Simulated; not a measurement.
# Charge state +1 of V_Ca-H in CaO (Fm-3m), part 2 of 2

One charge state (+1) of a complex in CaO (Fm-3m), run in a cell of 54 host atoms with 1 Ca taken out and 1 H put in.

Plane-wave PAW DFT, r2SCAN; relaxation and single points of a defect supercell at fixed charge in a uniform background.

So far: Starting point; Relaxing the atoms, r2SCAN.

## 2. Relaxing the atoms, r2SCAN (continued)

Level of this step: plane-wave PAW DFT, r2SCAN; relaxation of all atoms of a defect supercell at fixed charge in a uniform background; PAW set soft_1.

Step by step:

| step | energy less that of the first step (eV) | largest force component (eV/Å) |
| --- | --- | --- |
| 1 | 0.0000 | 2.2277 |
| 2 | -0.7804 | 0.9792 |
| 3 | -1.0471 | 0.7720 |
| 4 | -1.0647 | 0.0285 |
| 5 | -1.0647 | 0.0286 |
| 6 | -1.0654 | 0.0161 |

The atoms that moved most (Å, from the sites as typed, ahead of the random displacement, the mean shift of all atoms taken out):

| atom | dx | dy | dz | length |
| --- | --- | --- | --- | --- |
| O32 | 0.001 | -0.162 | -0.025 | 0.164 |
| O44 | -0.162 | 0.002 | -0.024 | 0.164 |
| O50 | 0.000 | 0.000 | 0.161 | 0.161 |
| O34 | 0.158 | -0.002 | -0.023 | 0.159 |
| O46 | -0.002 | 0.157 | -0.023 | 0.159 |
| Ca13 | 0.045 | 0.000 | -0.061 | 0.076 |
| Ca37 | 0.000 | 0.045 | -0.061 | 0.075 |
| Ca33 | 0.001 | -0.070 | 0.016 | 0.072 |

The largest force component ends at 0.0161 eV/Å, within the tolerance of 0.02 eV/Å. The energy fell by 1.07 eV, counted from the randomly displaced start.

Neighbours of the ideal centre at the end:

| atom | distance (Å) |
| --- | --- |
| H54 | 1.366 |
| O28 | 2.339 |
| O46 | 2.555 |
| O44 | 2.555 |
| O50 | 2.556 |
| O32 | 2.560 |
| O34 | 2.561 |
| Ca13 | 3.310 |
| Ca37 | 3.314 |
| Ca15 | 3.322 |
| Ca39 | 3.327 |
| Ca9 | 3.336 |
| Ca49 | 3.337 |
| Ca21 | 3.343 |
| Ca52 | 3.343 |

Neighbours of the added atoms: H54: O28 0.97, Ca45 2.67, Ca47 2.67 Å.

## 3. Single point

The relaxed structure is kept and the sampling changed to a 2×2×2 shifted mesh. This run also reports how far each state near the gap is spread, and the spin density at the nuclei.

The sampling is now a 2×2×2 shifted mesh.

File qp1_M2.point/input.yaml:

```yaml
crystal:
  checkpoint: "../qp1_M2.relax.run"
  host: checkpoint
total_charge: 1
basis:
  ecutwfc: 500
  xc_grid: 2
hamiltonian:
  xc: r2scan
  pseudopotentials: { kind: paw, paw: { folder: soft_1 } }
kpoints:
  mp_grid: { grid: [2, 2, 2], shift: [0.5, 0.5, 0.5] }
magnetization:
  spin_polarized: true
  initial_magnetization: 2
  spin_locking: { lock_magnetization: hard }
scf:
  occupations: { method: fermi_dirac, width: 0.01 }
  max_iter: 60
output:
  forces: true
  eigenvalues: true
  charged_corrections:
    epsilon: 3.85
    static_epsilon: 16.67
    defect_position: [0.666667, 0.666667, 0.333333]
  eigenstates: { localisation: true }
  populations: true
  efg: {}
checkpoint:
  read: "../qp1_M2.relax.run"
  write: "../qp1_M2.point.run"
  compress: false
  write_wavefunctions: false
  write_every: 100000
```

Started as:

```console
$ dft run input.yaml --threads 4 --pin off --max-ram 15073MiB --backend cpu --events-out ev --progress --plain --runs-dir out
```

Numbers of over 12 decimals in the logs are rounded to 6 here.

Output:

```text
[...]
crystal.checkpoint: the structure is that of <dir>, a `relax` run, at its step 6: its result, under r2scan at a charge of 1 e; 54 atoms read, 0 with a starting moment; crystal.structure_sha256 for this input is
[...]
Crystal: 54 atoms, lattice volume = 744.345 Å³
Basis set: ecut = 500 eV, 18883 PW (Γ), exchange–correlation on 150×150×150 points (8 copies of the dense FFT grid, shifted against one another)
Bands: 266, of which v1, the nominal top of the filled ones, is band 211 counted from 1 (210 counted from 0)
Symmetry: 1 space group operations
[...]
k-points: 4 of 8 (time reversal used)
[...]
Stability of the state it starts from, as read at its close in the collinear treatment: not read, because the mixer in use, unlike msr1, does not test its closes by its own steps (another_mixer); its run was given moments
Starting moments: Σ|m| = 2 μB on 54 of 54 sites; this step starts from the density that it was given
[...]
SCF iter  15: F=-62835.135353 eV  HF=-62835.135353 eV  |F-HF|=1.92e-9  |Δ(HF+E_count)|=   2.85e-8  Δρ=1.06e-6 (↑7.27e-7 ↓1.06e-6)  dr2=1.39e-8  dr2_τ=2.81e-10  dr2_m=8.45e-10  M=2.000 μB ∫|m|=2.356 μB  ethr=1.06e-11  ⟨swp⟩=3.0  Hψ=4469  notcnv=0
SCF 1 converged in 15 iterations: F = -62835.135353 eV  dr2 = 1.39e-8
[...]
this state was not tested for a lower state beside it, because the mixer in use, unlike msr1, does not test its closes by its own steps (another_mixer; see scf.mixing.algorithm and scf.lower_state_search)
SCF converged after 15 iterations
Magnetization: 2.0000 μB (212.0000 up, 210.0000 down)
Absolute magnetization: 2.3598 μB (∫|ρ↑−ρ↓|, with the PAW one-centre terms)
[...]
Per-site moments (μB) at R_I (Å): [(0.000941402, 0.933632), (0.081804, 0.988606), (-0.00152683, 0.988517), [... 51 left out ...]
Free energy (F): -62835.135353 eV
[...]
Internal energy: -62835.131826 eV  (E = F + TS)
E sigma→0 (E₀):  -62835.133590 eV
Entropy (-TS):   -0.003527 eV (-0.065 meV/atom)
Fermi energy:    6.903094 (↑ 9.270694, ↓ 6.901939) eV
[...]
--- Forces (eV/Å), atoms counted from 1 ---
  atom   1  Ca    -0.05334129    -0.05361907     0.01907539
  atom   2  O     -0.02624512    -0.02751474    -0.01003405
  [... 10 atoms left out ...]
  atom  13  Ca    -0.03230273     0.00859009     0.08160885
  [... 1 atom left out ...]
  atom  15  Ca     0.00974197     0.04543378     0.01615981
  [... 12 atoms left out ...]
  atom  28  O      0.00441953    -0.00203383     0.00516810
  [... 3 atoms left out ...]
  atom  32  O     -0.02786345     0.05226581     0.00305279
  [... 1 atom left out ...]
  atom  34  O     -0.03905615     0.01740008    -0.00020402
  [... 2 atoms left out ...]
  atom  37  Ca     0.01125907    -0.03153784     0.08217851
  [... 6 atoms left out ...]
  atom  44  O      0.05096309    -0.02792675     0.00384315
  [... 1 atom left out ...]
  atom  46  O      0.01985081    -0.03742993     0.00081152
  [... 3 atoms left out ...]
  atom  50  O      0.01280228     0.01038088    -0.03994218
  [... 3 atoms left out ...]
  atom  54  H      0.00375889    -0.00197711     0.00746096
  max |Σ_I F_I| component: 3.48e-2 eV/Å
--- PAW observables at the nuclei: V_zz in 10²¹ V/m², potentials from the cell's mean, atoms counted from 1 ---
  [... 24 lines on atoms farther from the defect left out ...]
  atom  13  Ca V_zz =    +0.981702   η = 0.1111   by run symmetry: allowed
            electrostatic potential = -2216.306224 V   contact ρ = 41613.822835 e/Å³   contact ρ_s (e/Å³): all electrons -0.081494, valence -0.084189
  [... 2 lines on atoms farther from the defect left out ...]
  atom  15  Ca V_zz =    +0.937810   η = 0.0235   by run symmetry: allowed
[...]
atom  28  O  V_zz =   +13.186460   η = 0.0043   by run symmetry: allowed
[...]
atom  32  O  V_zz =    +3.807419   η = 0.1052   by run symmetry: allowed
[...]
atom  34  O  V_zz =    +4.481500   η = 0.0916   by run symmetry: allowed
[...]
atom  37  Ca V_zz =    +0.981277   η = 0.1040   by run symmetry: allowed
[...]
atom  44  O  V_zz =    +3.777304   η = 0.1065   by run symmetry: allowed
[...]
atom  46  O  V_zz =    +4.454994   η = 0.0927   by run symmetry: allowed
[...]
atom  50  O  V_zz =    +5.541155   η = 0.0041   by run symmetry: allowed
[...]
atom  54  H  V_zz =    +4.077831   η = 0.0002   by run symmetry: allowed
[...]
--- Charged-cell corrections in eV (Makov–Payne, q = +1.000 e, ε = 3.850 of the electrons, 16.670 with the ions) ---
[...]
E_corr1          = +0.595995  (monopole, q²α_M/2εL)
  F Makov-Payne    = n/a  (the rows are of the electrons' constant alone; dft place-levels tells what screens the charge)
[...]
--- Band table (eV; the first three rows and the last of 8) ---
[...]
[... further k-points left out ...]
--- Löwdin populations: 54 sites ---
  site symbol       q [e]    m [muB]
     0     Ca      8.3261    -0.0031
     1      O      7.3191     0.0864
  [... 10 atoms left out ...]
    12     Ca      8.3250    -0.0039
  [... 1 atom left out ...]
    14     Ca      8.3249    -0.0041
  [... 12 atoms left out ...]
    27      O      7.0685     0.0023
  [... 3 atoms left out ...]
    31      O      7.2574     0.2094
  [... 1 atom left out ...]
    33      O      7.2462     0.2288
  [... 2 atoms left out ...]
    36     Ca      8.3250    -0.0039
  [... 6 atoms left out ...]
    43      O      7.2580     0.2084
  [... 1 atom left out ...]
    45      O      7.2467     0.2279
  [... 3 atoms left out ...]
    49      O      7.2312     0.2558
  [... 3 atoms left out ...]
    53      H      0.6306    -0.0021
  spilling = 0.017621 (of n_electrons = 422.000000)
```

The job ended after 4.4 min (4 threads of Arm Neoverse V2, shared host; peak memory 5.2 GiB; 16 min of CPU time).

Under r2SCAN at a 2×2×2 shifted mesh the largest force component on this structure is 0.08 eV/Å.

States next to the filling edge at the first k-point, on the run's own zero (eigenstates.tsv). The participation number counts the atoms that a state is spread over, of 54; bands count from 0.

| spin | band | energy (eV) | occupation | participation | largest share on | share |
| --- | --- | --- | --- | --- | --- | --- |
| down | 204 | 6.695 | 1.00 | 24.3 | O44 | 0.07 |
| down | 205 | 6.707 | 1.00 | 25.6 | O53 | 0.07 |
| down | 206 | 6.735 | 1.00 | 19.5 | O32 | 0.10 |
| down | 207 | 6.820 | 1.00 | 13.7 | O50 | 0.21 |
| down | 208 | 6.870 | 0.96 | 18.4 | O50 | 0.15 |
| down | 209 | 6.876 | 0.93 | 16.0 | O34 | 0.12 |
| down | 210 | 7.027 | 0.00 | 20.1 | O50 | 0.15 |
| down | 211 | 7.053 | 0.00 | 16.1 | O34 | 0.11 |
| down | 212 | 11.890 | 0.00 | 42.8 | Ca5 | 0.04 |
| down | 213 | 11.905 | 0.00 | 44.0 | Ca21 | 0.03 |
| down | 214 | 11.935 | 0.00 | 43.9 | Ca3 | 0.03 |
| up | 206 | 6.581 | 1.00 | 24.2 | O22 | 0.07 |
| up | 207 | 6.593 | 1.00 | 22.0 | O51 | 0.09 |
| up | 208 | 6.594 | 1.00 | 24.0 | O40 | 0.06 |
| up | 209 | 6.741 | 1.00 | 24.7 | O20 | 0.06 |
| up | 210 | 6.861 | 1.00 | 25.0 | O26 | 0.06 |
| up | 211 | 6.866 | 1.00 | 25.1 | O51 | 0.06 |
| up | 212 | 11.891 | 0.00 | 42.8 | Ca5 | 0.04 |
| up | 213 | 11.905 | 0.00 | 44.1 | Ca21 | 0.03 |
| up | 214 | 11.935 | 0.00 | 43.9 | Ca3 | 0.03 |
| up | 215 | 12.376 | 0.00 | 40.9 | Ca29 | 0.06 |
| up | 216 | 12.396 | 0.00 | 41.5 | Ca29 | 0.05 |

Valence electrons by atom (Löwdin), nearest atoms first, with the excess over far atoms of the same element, which can also hold differences between inequivalent host sites (the log counts sites from 0):

| atom | distance from the centre (Å) | electrons | excess |
| --- | --- | --- | --- |
| H54 | 1.37 | 0.631 | - |
| O28 | 2.34 | 7.068 | -0.262 |
| O46 | 2.55 | 7.247 | -0.083 |
| O44 | 2.55 | 7.258 | -0.072 |
| O50 | 2.56 | 7.231 | -0.099 |
| O32 | 2.56 | 7.257 | -0.073 |
| O34 | 2.56 | 7.246 | -0.084 |
| Ca13 | 3.31 | 8.325 | -0.005 |

The largest moments in the atoms' spheres: O50 0.23, O34 0.21, O46 0.21, O32 0.19, O44 0.19, O6 0.13 μB.

Contact couplings A = (2/3) μ0 ge μB gN μN ρs / (2S h), for each element's most abundant magnetic isotope:

| atom | isotope | distance from the centre (Å) | contact spin density (e/Å³) | A (MHz) |
| --- | --- | --- | --- | --- |
| O50 | 17O | 2.56 | 0.214 | -9.6 |
| O34 | 17O | 2.56 | 0.197 | -8.9 |
| O46 | 17O | 2.55 | 0.197 | -8.8 |
| O32 | 17O | 2.56 | 0.180 | -8.1 |
| O44 | 17O | 2.55 | 0.179 | -8.0 |
| O6 | 17O | 7.16 | 0.125 | -5.6 |
| O4 | 17O | 5.36 | 0.0754 | -3.4 |
| O2 | 17O | 5.36 | 0.0739 | -3.3 |
| O36 | 17O | 5.36 | 0.0725 | -3.3 |
| O48 | 17O | 5.36 | 0.0720 | -3.2 |

From the caveats of place-levels on the r2SCAN run of this state at a 2×2×2 shifted mesh, each cut to its opening words:

- charge +1 (2 μB): it parts from the run at its places by a charge that spreads by about 2.7 Å along one vector (1.4 Å or more is wide), by its potential at epsilon 3.85, taken [...]
- charge +1 (2 μB): a band-filling correction moves a carrier to the host's band edge, which changes its energy by -0.137 eV
- charge +1 (2 μB): its alignment with the host at atomic sites is doubtful: the cell is too small to show whether the defect's potential has decayed: take a larger one
- charge +1 (2 μB): flagged: stability check not made

## 4. What came out

| Property | Result |
| --- | --- |
| charge | +1 |
| total moment | 2.00 μB, locked in the input |
| energy gained in the first finished relaxation of this state as set up | 1.07 eV, from the start as set up |
| largest displacement from the places given at the start | 0.16 Å |
| atoms nearest to the centre | H 1.37, O 2.34, O 2.55, O 2.55, O 2.56, O 2.56, O 2.56 Å |
| states at the filling edge | filled in part |
| largest moment in an atom's sphere | 0.23 μB on O50; 1 other comes within a tenth of that |

In words: At charge +1 the cell relaxes by 1.07 eV from its start (a figure that depends in part on that start) in its first finished relaxation; after the last one (r2SCAN) atoms stand up to 0.16 Å from the places given at the start. place-levels (r2SCAN) holds charge +1 at 2 μB (lowest) and 0 μB (0.04 eV over the lowest), and puts (+1/0) at 0.00 eV (with band filling) above the valence top, with a gap of 4.20 eV. The energy fell by 1.065 eV from the randomly displaced start; against the sites as typed, O32 ends farthest off, by 0.16 Å, once the mean shift is taken out. Against a neutral run at the same places, place-levels reads the difference in charge as wide (2.71 Å where it is widest against the cell, wide from 1.44 Å); the carrier so read can be that of either run. Under r2SCAN at a 2×2×2 shifted mesh, some levels at the filling edge are filled in part, under a smearing of 0.01 eV. Under r2SCAN at a 2×2×2 shifted mesh, the place-levels run that reads this state adds a band-filling term of -0.14 eV, which it does where it finds carriers beyond a band edge of the host. Under r2SCAN the spin or a carrier reads as spread out; as far as it is, those hyperfine couplings shrink as the cell grows and aren't those of a centre alone. Limits: r2SCAN makes the gap too small and tends to spread out bound carriers.

[Logs are printed without paths, hosts, clocks, repeated set-up lines and the standing remarks that a program may print on its own settings, such as how far it seeks lower states.]

[Hosts, paths, dates, database ids (printed as entryN), source tags and the programs' standing remarks are cut or masked in the printed files.]

[A defect's name tells the site on which it was built; relaxed atoms can leave that site.]

[For some hosts the program warned that the k-mesh of the response run may be too coarse for force constants and the static dielectric constant; such warnings are not shown here.]
